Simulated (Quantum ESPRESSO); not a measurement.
# ZrC (Fm-3m): what a setting does to the phonons, part 5 of 7

Which settings are enough for the phonons of ZrC (Fm-3m)?

Quantum ESPRESSO 7.5; DFT LDA, scalar-relativistic, plane waves, PseudoDojo norm-conserving pseudopotentials.

So far. Step 38 (Zone-centre response, ecutrho 656 Ry): The highest optical mode lies at 448.4 cm⁻¹, +0.0 from the run before. Step 40 (Linear response at Γ, ecutrho 820 Ry): The highest optical mode lies at 448.4 cm⁻¹, +0.0 from the run before. The relaxed cell has a = 4.643 Å (conventional setting).

The database entry behind the starting cell differs from later determinations by our own check (an axis about 0.7 % long against later determinations), so it need not match the best structure at ambient conditions.

## (41) Self-consistent run for the response, ecutrho 984 Ry

Contents of scf.in:

```
&CONTROL
  calculation = 'scf'
  prefix      = 'x'
  outdir      = './tmp'
  pseudo_dir  = './pseudo'
  tprnfor     = .true.
  tstress     = .true.
/
&SYSTEM
  ibrav       = 0
  nat         = 2
  ntyp        = 2
  ecutwfc     = 82.0
  ecutrho     = 984.0
  occupations = 'smearing'
  smearing    = 'mv'
  degauss     = 0.02
/
&ELECTRONS
  conv_thr         = 1.0d-12
  mixing_beta      = 0.7
  electron_maxstep = 100
/
ATOMIC_SPECIES
 Zr     91.2240  Zr.upf
 C      12.0110  C.upf
CELL_PARAMETERS angstrom
    -2.321724328    0.000000000    2.321724328
     0.000000000    2.321724328    2.321724328
    -2.321724328    2.321724328    0.000000000
ATOMIC_POSITIONS crystal
 Zr     0.500000000   0.500000000   0.500000000
 C      0.000000000   0.000000000   0.000000000
K_POINTS automatic
 16 16 16 0 0 0
```

Run with:

```
$ OMP_NUM_THREADS=1 mpirun -n 4 pw.x -nk 4 -in scf.in > scf.out
```

The program printed:

```text
[banners, grids, parts of the stress and lines that vanish by symmetry left out]
[banner, memory and clock lines left out]
Program PWSCF v.7.5

[...]
kinetic-energy cutoff     =      82.0000  Ry
     charge density cutoff     =     984.0000  Ry
     scf convergence threshold =      1.0E-12
[...]
Exchange-correlation= SLA  PW   NOGX NOGC
                           (   1   4   0   0   0   0   0)
[...]
48 Sym. Ops., with inversion, found
[...]
number of k points=   145  Marzari-Vanderbilt smearing, width (Ry)=  0.0200
[...]
End of self-consistent calculation
[...]
the Fermi energy is    15.3227 ev
!    total energy              =    -113.57106518 Ry
[...]
convergence has been achieved in  17 iterations
[...]
atom    1 type  1   force =    -0.00000000   -0.00000000    0.00000000
     atom    2 type  2   force =    -0.00000000    0.00000000   -0.00000000
     Total force =     0.000000     Total SCF correction =     0.000000
[...]
total   stress  (Ry/bohr**3)                   (kbar)     P=       -0.48
[...]
XML data file, charge density, pseudopotentials, collected wavefunctions
```

Run time: 15 s. Hardware: 4 MPI ranks of Intel Xeon 6975P-C (Granite Rapids), shared host.

## (42) Zone-centre response, ecutrho 984 Ry

It starts from a fresh copy of the ground state of step 41.

Contents of ph.in:

```
phonons
&INPUTPH
  prefix       = 'x'
  outdir       = './tmp'
  fildyn       = 's.dyn'
  tr2_ph       = 1.0d-18
  alpha_mix(1) = 0.4
  nmix_ph      = 8
/
0.000000000000 0.000000000000 0.000000000000
```

Run with:

```
$ OMP_NUM_THREADS=1 mpirun -n 4 ph.x -nk 4 -in ph.in > ph.out
```

The program printed:

```text
[banners, grids, parts of the stress and lines that vanish by symmetry left out]
[banner, memory and clock lines left out]
Program PHONON v.7.5

[...]
Exchange-correlation= PW
                           (   1   4   0   0   0   0   0)
[...]
kinetic-energy cut-off    =      82.0000  Ry
     charge density cut-off    =     984.0000  Ry
     convergence threshold     =      1.0E-18
[...]
Exchange-correlation= PW
                           (   1   4   0   0   0   0   0)
[...]
q = (   0.0000000   0.0000000   0.0000000 )
     49 Sym.Ops. (with q -> -q+G )
     G cutoff =  959.5871  (  87795 G-vectors)     FFT grid: ( 64, 64, 64)
     G cutoff =  319.8624  (  16865 G-vectors)  smooth grid: ( 36, 36, 36)
     number of k points=   145  Marzari-Vanderbilt smearing, width (Ry)=  0.0200
[...]
Mode symmetry, O_h (m-3m)  point group:
[...]
Representation #   1 modes #   1   2   3
[...]
End of self-consistent calculation
     Convergence has been achieved
     Representation #   2 modes #   4   5   6
[...]
End of self-consistent calculation
     Convergence has been achieved
[...]
q = (    0.000000000   0.000000000   0.000000000 )
[...]
freq (    1) =       0.046564 [THz] =       1.553194 [cm-1]
     freq (    2) =       0.046564 [THz] =       1.553194 [cm-1]
     freq (    3) =       0.046564 [THz] =       1.553194 [cm-1]
     freq (    4) =      13.442302 [THz] =     448.386945 [cm-1]
     freq (    5) =      13.442302 [THz] =     448.386945 [cm-1]
     freq (    6) =      13.442302 [THz] =     448.386945 [cm-1]
[...]
Mode symmetry, O_h (m-3m)  point group:
     freq (   1-   3) =          1.6  [cm-1]   --> T_1u G_15  G_4- I
     freq (   4-   6) =        448.4  [cm-1]   --> T_1u G_15  G_4- I
```

The job ended after 1.9 min (4 MPI ranks).

The highest optical mode lies at 448.4 cm⁻¹, +0.0 from the run before.

## (43) The series together: ecutrho/ecutwfc

No sum rule. Series, by row:

```csv
ecutrho/ecutwfc,mode 1 (cm⁻¹),mode 2 (cm⁻¹),mode 3 (cm⁻¹),mode 4 (cm⁻¹),mode 5 (cm⁻¹),mode 6 (cm⁻¹),pressure (GPa),CPU time (s)
4,0.54,0.54,0.54,448.4,448.4,448.4,-0.05,469.6
6,0.54,0.54,0.54,448.4,448.4,448.4,-0.05,489.5
8,1.55,1.55,1.55,448.4,448.4,448.4,-0.05,451.6
10,1.55,1.55,1.55,448.4,448.4,448.4,-0.05,478.6
12,1.55,1.55,1.55,448.4,448.4,448.4,-0.05,516.3
```

Shifts of the modes along the series. The frequency less that of the tightest run, optical mode 1 stays at 0 cm⁻¹ for ecutrho/ecutwfc from 4 to 12.

The optical modes lie up to 0.0 cm⁻¹ from the reference run of the series, and 0.00 cm⁻¹ in the run next to it. These are the frequencies of ph.x before the sum rule.

## (44) Self-consistent run for the response, conv_thr 0.0001 Ry

scf.in, as its differences from that of step 41:

```diff
@@ -13,3 +13,2 @@
   ecutwfc     = 82.0
-  ecutrho     = 984.0
   occupations = 'smearing'
@@ -19,3 +18,3 @@
 &ELECTRONS
-  conv_thr         = 1.0d-12
+  conv_thr         = 1.0d-04
   mixing_beta      = 0.7
```

Run with:

```
$ OMP_NUM_THREADS=1 mpirun -n 4 pw.x -nk 4 -in scf.in > scf.out
```

The program printed:

```text
[banners, grids, parts of the stress and lines that vanish by symmetry left out]
[banner, memory and clock lines left out]
Program PWSCF v.7.5

[...]
kinetic-energy cutoff     =      82.0000  Ry
     charge density cutoff     =     328.0000  Ry
     scf convergence threshold =      1.0E-04
[...]
Exchange-correlation= SLA  PW   NOGX NOGC
                           (   1   4   0   0   0   0   0)
[...]
48 Sym. Ops., with inversion, found
[...]
number of k points=   145  Marzari-Vanderbilt smearing, width (Ry)=  0.0200
[...]
End of self-consistent calculation
[...]
the Fermi energy is    15.3190 ev
!    total energy              =    -113.57106291 Ry
[...]
convergence has been achieved in   7 iterations
[...]
atom    1 type  1   force =     0.00000000    0.00000000    0.00000000
     atom    2 type  2   force =     0.00000000    0.00000000    0.00000000
     Total force =     0.000000     Total SCF correction =     0.000000
[...]
total   stress  (Ry/bohr**3)                   (kbar)     P=        0.93
[...]
XML data file, charge density, pseudopotentials, collected wavefunctions
```

Wall time 7.5 s (4 MPI ranks); 29 s of CPU time.

## (45) Linear response at Γ, conv_thr 0.0001 Ry

A loose ground state leaves noise in the wavefunctions that the response inherits.

It starts from a fresh copy of the ground state of step 44.

ph.in is that of step 42.

Run with:

```
$ OMP_NUM_THREADS=1 mpirun -n 4 ph.x -nk 4 -in ph.in > ph.out
```

The program printed:

```text
[banners, grids, parts of the stress and lines that vanish by symmetry left out]
[banner, memory and clock lines left out]
Program PHONON v.7.5

[...]
Exchange-correlation= PW
                           (   1   4   0   0   0   0   0)
[...]
kinetic-energy cut-off    =      82.0000  Ry
     charge density cut-off    =     328.0000  Ry
     convergence threshold     =      1.0E-18
[...]
Exchange-correlation= PW
                           (   1   4   0   0   0   0   0)
[...]
q = (   0.0000000   0.0000000   0.0000000 )
     49 Sym.Ops. (with q -> -q+G )
     G cutoff =  319.8624  (  16865 G-vectors)     FFT grid: ( 36, 36, 36)
     number of k points=   145  Marzari-Vanderbilt smearing, width (Ry)=  0.0200
[...]
Mode symmetry, O_h (m-3m)  point group:
[...]
Representation #   1 modes #   1   2   3
[...]
End of self-consistent calculation
     Convergence has been achieved
     Representation #   2 modes #   4   5   6
[...]
End of self-consistent calculation
     Convergence has been achieved
[...]
q = (    0.000000000   0.000000000   0.000000000 )
[...]
freq (    1) =       0.785602 [THz] =      26.204869 [cm-1]
     freq (    2) =       0.785602 [THz] =      26.204869 [cm-1]
     freq (    3) =       0.785602 [THz] =      26.204869 [cm-1]
     freq (    4) =      13.681173 [THz] =     456.354814 [cm-1]
     freq (    5) =      13.681173 [THz] =     456.354814 [cm-1]
     freq (    6) =      13.681173 [THz] =     456.354814 [cm-1]
[...]
Mode symmetry, O_h (m-3m)  point group:
     freq (   1-   3) =         26.2  [cm-1]   --> T_1u G_15  G_4- I
     freq (   4-   6) =        456.4  [cm-1]   --> T_1u G_15  G_4- I
```

The job ended after 1.7 min (4 MPI ranks).

## (46) Ground state, conv_thr 1e-06 Ry

scf.in, as its differences from that of step 44:

```diff
@@ -18,3 +18,3 @@
 &ELECTRONS
-  conv_thr         = 1.0d-04
+  conv_thr         = 1.0d-06
   mixing_beta      = 0.7
```

Run with:

```
$ OMP_NUM_THREADS=1 mpirun -n 4 pw.x -nk 4 -in scf.in > scf.out
```

The program printed:

```text
[banners, grids, parts of the stress and lines that vanish by symmetry left out]
[banner, memory and clock lines left out]
Program PWSCF v.7.5

[...]
kinetic-energy cutoff     =      82.0000  Ry
     charge density cutoff     =     328.0000  Ry
     scf convergence threshold =      1.0E-06
[...]
Exchange-correlation= SLA  PW   NOGX NOGC
                           (   1   4   0   0   0   0   0)
[...]
48 Sym. Ops., with inversion, found
[...]
number of k points=   145  Marzari-Vanderbilt smearing, width (Ry)=  0.0200
[...]
End of self-consistent calculation
[...]
the Fermi energy is    15.3236 ev
!    total energy              =    -113.57106491 Ry
[...]
convergence has been achieved in   9 iterations
[...]
atom    1 type  1   force =     0.00000000    0.00000000   -0.00000000
     atom    2 type  2   force =     0.00000000    0.00000000   -0.00000000
     Total force =     0.000000     Total SCF correction =     0.000000
[...]
total   stress  (Ry/bohr**3)                   (kbar)     P=       -0.13
[...]
XML data file, charge density, pseudopotentials, collected wavefunctions
```

The job ended after 9.4 s (4 MPI ranks; 37 s of CPU time).

## (47) Zone-centre response, conv_thr 1e-06 Ry

It starts from a fresh copy of the ground state of step 46.

ph.in is that of step 45.

Run with:

```
$ OMP_NUM_THREADS=1 mpirun -n 4 ph.x -nk 4 -in ph.in > ph.out
```

The program printed:

```text
[banners, grids, parts of the stress and lines that vanish by symmetry left out]
[banner, memory and clock lines left out]
Program PHONON v.7.5

[...]
Exchange-correlation= PW
                           (   1   4   0   0   0   0   0)
[...]
kinetic-energy cut-off    =      82.0000  Ry
     charge density cut-off    =     328.0000  Ry
     convergence threshold     =      1.0E-18
[...]
Exchange-correlation= PW
                           (   1   4   0   0   0   0   0)
[...]
q = (   0.0000000   0.0000000   0.0000000 )
     49 Sym.Ops. (with q -> -q+G )
     G cutoff =  319.8624  (  16865 G-vectors)     FFT grid: ( 36, 36, 36)
     number of k points=   145  Marzari-Vanderbilt smearing, width (Ry)=  0.0200
[...]
Mode symmetry, O_h (m-3m)  point group:
[...]
Representation #   1 modes #   1   2   3
[...]
End of self-consistent calculation
     Convergence has been achieved
     Representation #   2 modes #   4   5   6
[...]
End of self-consistent calculation
     Convergence has been achieved
[...]
q = (    0.000000000   0.000000000   0.000000000 )
[...]
freq (    1) =       0.386911 [THz] =      12.905960 [cm-1]
     freq (    2) =       0.386911 [THz] =      12.905960 [cm-1]
     freq (    3) =       0.386911 [THz] =      12.905960 [cm-1]
     freq (    4) =      13.337540 [THz] =     444.892454 [cm-1]
     freq (    5) =      13.337540 [THz] =     444.892454 [cm-1]
     freq (    6) =      13.337540 [THz] =     444.892454 [cm-1]
[...]
Mode symmetry, O_h (m-3m)  point group:
     freq (   1-   3) =         12.9  [cm-1]   --> T_1u G_15  G_4- I
     freq (   4-   6) =        444.9  [cm-1]   --> T_1u G_15  G_4- I
```

Wall time 1.7 min (4 MPI ranks); 6.9 min of CPU time.

## (48) Self-consistent run for the response, conv_thr 1e-08 Ry

scf.in, as its differences from that of step 46:

```diff
@@ -18,3 +18,3 @@
 &ELECTRONS
-  conv_thr         = 1.0d-06
+  conv_thr         = 1.0d-08
   mixing_beta      = 0.7
```

Run with:

```
$ OMP_NUM_THREADS=1 mpirun -n 4 pw.x -nk 4 -in scf.in > scf.out
```

The program printed:

```text
[banners, grids, parts of the stress and lines that vanish by symmetry left out]
[banner, memory and clock lines left out]
Program PWSCF v.7.5

[...]
kinetic-energy cutoff     =      82.0000  Ry
     charge density cutoff     =     328.0000  Ry
     scf convergence threshold =      1.0E-08
[...]
Exchange-correlation= SLA  PW   NOGX NOGC
                           (   1   4   0   0   0   0   0)
[...]
48 Sym. Ops., with inversion, found
[...]
number of k points=   145  Marzari-Vanderbilt smearing, width (Ry)=  0.0200
[...]
End of self-consistent calculation
[...]
the Fermi energy is    15.3227 ev
!    total energy              =    -113.57106518 Ry
[...]
convergence has been achieved in  11 iterations
[...]
atom    1 type  1   force =    -0.00000000   -0.00000000    0.00000000
     atom    2 type  2   force =    -0.00000000   -0.00000000    0.00000000
     Total force =     0.000000     Total SCF correction =     0.000000
[...]
total   stress  (Ry/bohr**3)                   (kbar)     P=       -0.45
[...]
XML data file, charge density, pseudopotentials, collected wavefunctions
```

It took 9.8 s on 4 MPI ranks; 38 s of CPU time.

## (49) Linear response at Γ, conv_thr 1e-08 Ry

It starts from a fresh copy of the ground state of step 48.

ph.in is that of step 47.

Run with:

```
$ OMP_NUM_THREADS=1 mpirun -n 4 ph.x -nk 4 -in ph.in > ph.out
```

The program printed:

```text
[banners, grids, parts of the stress and lines that vanish by symmetry left out]
[banner, memory and clock lines left out]
Program PHONON v.7.5

[...]
Exchange-correlation= PW
                           (   1   4   0   0   0   0   0)
[...]
kinetic-energy cut-off    =      82.0000  Ry
     charge density cut-off    =     328.0000  Ry
     convergence threshold     =      1.0E-18
[...]
Exchange-correlation= PW
                           (   1   4   0   0   0   0   0)
[...]
q = (   0.0000000   0.0000000   0.0000000 )
     49 Sym.Ops. (with q -> -q+G )
     G cutoff =  319.8624  (  16865 G-vectors)     FFT grid: ( 36, 36, 36)
     number of k points=   145  Marzari-Vanderbilt smearing, width (Ry)=  0.0200
[...]
Mode symmetry, O_h (m-3m)  point group:
[...]
Representation #   1 modes #   1   2   3
[...]
End of self-consistent calculation
     Convergence has been achieved
     Representation #   2 modes #   4   5   6
[...]
End of self-consistent calculation
     Convergence has been achieved
[...]
q = (    0.000000000   0.000000000   0.000000000 )
[...]
freq (    1) =       0.117279 [THz] =       3.912005 [cm-1]
     freq (    2) =       0.117279 [THz] =       3.912005 [cm-1]
     freq (    3) =       0.117279 [THz] =       3.912005 [cm-1]
     freq (    4) =      13.437146 [THz] =     448.214944 [cm-1]
     freq (    5) =      13.437146 [THz] =     448.214944 [cm-1]
     freq (    6) =      13.437146 [THz] =     448.214944 [cm-1]
[...]
Mode symmetry, O_h (m-3m)  point group:
     freq (   1-   3) =          3.9  [cm-1]   --> T_1u G_15  G_4- I
     freq (   4-   6) =        448.2  [cm-1]   --> T_1u G_15  G_4- I
```

The job ended after 95 s (4 MPI ranks; 6.3 min of CPU time).

## (50) Self-consistent run for the response, conv_thr 1e-10 Ry

scf.in, as its differences from that of step 48:

```diff
@@ -18,3 +18,3 @@
 &ELECTRONS
-  conv_thr         = 1.0d-08
+  conv_thr         = 1.0d-10
   mixing_beta      = 0.7
```

Run with:

```
$ OMP_NUM_THREADS=1 mpirun -n 4 pw.x -nk 4 -in scf.in > scf.out
```

The program printed:

```text
[banners, grids, parts of the stress and lines that vanish by symmetry left out]
[banner, memory and clock lines left out]
Program PWSCF v.7.5

[...]
kinetic-energy cutoff     =      82.0000  Ry
     charge density cutoff     =     328.0000  Ry
     scf convergence threshold =      1.0E-10
[...]
Exchange-correlation= SLA  PW   NOGX NOGC
                           (   1   4   0   0   0   0   0)
[...]
48 Sym. Ops., with inversion, found
[...]
number of k points=   145  Marzari-Vanderbilt smearing, width (Ry)=  0.0200
[...]
End of self-consistent calculation
[...]
the Fermi energy is    15.3227 ev
!    total energy              =    -113.57106518 Ry
[...]
convergence has been achieved in  13 iterations
[...]
atom    1 type  1   force =     0.00000000    0.00000000    0.00000000
     atom    2 type  2   force =     0.00000000   -0.00000000    0.00000000
     Total force =     0.000000     Total SCF correction =     0.000000
[...]
total   stress  (Ry/bohr**3)                   (kbar)     P=       -0.48
[...]
XML data file, charge density, pseudopotentials, collected wavefunctions
```

It took 11 s on 4 MPI ranks; 42 s of CPU time.

## (51) Zone-centre response, conv_thr 1e-10 Ry

It starts from a fresh copy of the ground state of step 50.

ph.in is that of step 49.

Run with:

```
$ OMP_NUM_THREADS=1 mpirun -n 4 ph.x -nk 4 -in ph.in > ph.out
```

The program printed:

```text
[banners, grids, parts of the stress and lines that vanish by symmetry left out]
[banner, memory and clock lines left out]
Program PHONON v.7.5

[...]
Exchange-correlation= PW
                           (   1   4   0   0   0   0   0)
[...]
kinetic-energy cut-off    =      82.0000  Ry
     charge density cut-off    =     328.0000  Ry
     convergence threshold     =      1.0E-18
[...]
Exchange-correlation= PW
                           (   1   4   0   0   0   0   0)
[...]
q = (   0.0000000   0.0000000   0.0000000 )
     49 Sym.Ops. (with q -> -q+G )
     G cutoff =  319.8624  (  16865 G-vectors)     FFT grid: ( 36, 36, 36)
     number of k points=   145  Marzari-Vanderbilt smearing, width (Ry)=  0.0200
[...]
Mode symmetry, O_h (m-3m)  point group:
[...]
Representation #   1 modes #   1   2   3
[...]
End of self-consistent calculation
     Convergence has been achieved
     Representation #   2 modes #   4   5   6
[...]
End of self-consistent calculation
     Convergence has been achieved
[...]
q = (    0.000000000   0.000000000   0.000000000 )
[...]
freq (    1) =       0.021824 [THz] =       0.727963 [cm-1]
     freq (    2) =       0.021824 [THz] =       0.727963 [cm-1]
     freq (    3) =       0.021824 [THz] =       0.727963 [cm-1]
     freq (    4) =      13.444175 [THz] =     448.449411 [cm-1]
     freq (    5) =      13.444175 [THz] =     448.449411 [cm-1]
     freq (    6) =      13.444175 [THz] =     448.449411 [cm-1]
[...]
Mode symmetry, O_h (m-3m)  point group:
     freq (   1-   3) =          0.7  [cm-1]   --> T_1u G_15  G_4- I
     freq (   4-   6) =        448.4  [cm-1]   --> T_1u G_15  G_4- I
```

The job ended after 97 s (4 MPI ranks; 6.5 min of CPU time).

The highest optical mode lies at 448.4 cm⁻¹, +0.2 from the run before; 18 response iterations.

## (52) Self-consistent run for the response, conv_thr 1e-12 Ry

scf.in, as its differences from that of step 50:

```diff
@@ -18,3 +18,3 @@
 &ELECTRONS
-  conv_thr         = 1.0d-10
+  conv_thr         = 1.0d-12
   mixing_beta      = 0.7
```

Run with:

```
$ OMP_NUM_THREADS=1 mpirun -n 4 pw.x -nk 4 -in scf.in > scf.out
```

The program printed:

```text
[banners, grids, parts of the stress and lines that vanish by symmetry left out]
[banner, memory and clock lines left out]
Program PWSCF v.7.5

[...]
kinetic-energy cutoff     =      82.0000  Ry
     charge density cutoff     =     328.0000  Ry
     scf convergence threshold =      1.0E-12
[...]
Exchange-correlation= SLA  PW   NOGX NOGC
                           (   1   4   0   0   0   0   0)
[...]
48 Sym. Ops., with inversion, found
[...]
number of k points=   145  Marzari-Vanderbilt smearing, width (Ry)=  0.0200
[...]
End of self-consistent calculation
[...]
the Fermi energy is    15.3227 ev
!    total energy              =    -113.57106518 Ry
[...]
convergence has been achieved in  17 iterations
[...]
atom    1 type  1   force =     0.00000000    0.00000000   -0.00000000
     atom    2 type  2   force =     0.00000000    0.00000000    0.00000000
     Total force =     0.000000     Total SCF correction =     0.000000
[...]
total   stress  (Ry/bohr**3)                   (kbar)     P=       -0.48
[...]
XML data file, charge density, pseudopotentials, collected wavefunctions
```

The job ended after 13 s (4 MPI ranks).

(Part 5 of 7 ends here.)

[Host names and launcher messages were left out of these logs when they were recorded.]

[Logs are printed without paths, hosts, clocks, repeated set-up lines and the standing remarks that a program may print on its own settings, such as how far it seeks lower states.]

[Hosts, paths, dates, database ids (printed as entryN), source tags and the programs' standing remarks are cut or masked in the printed files.]
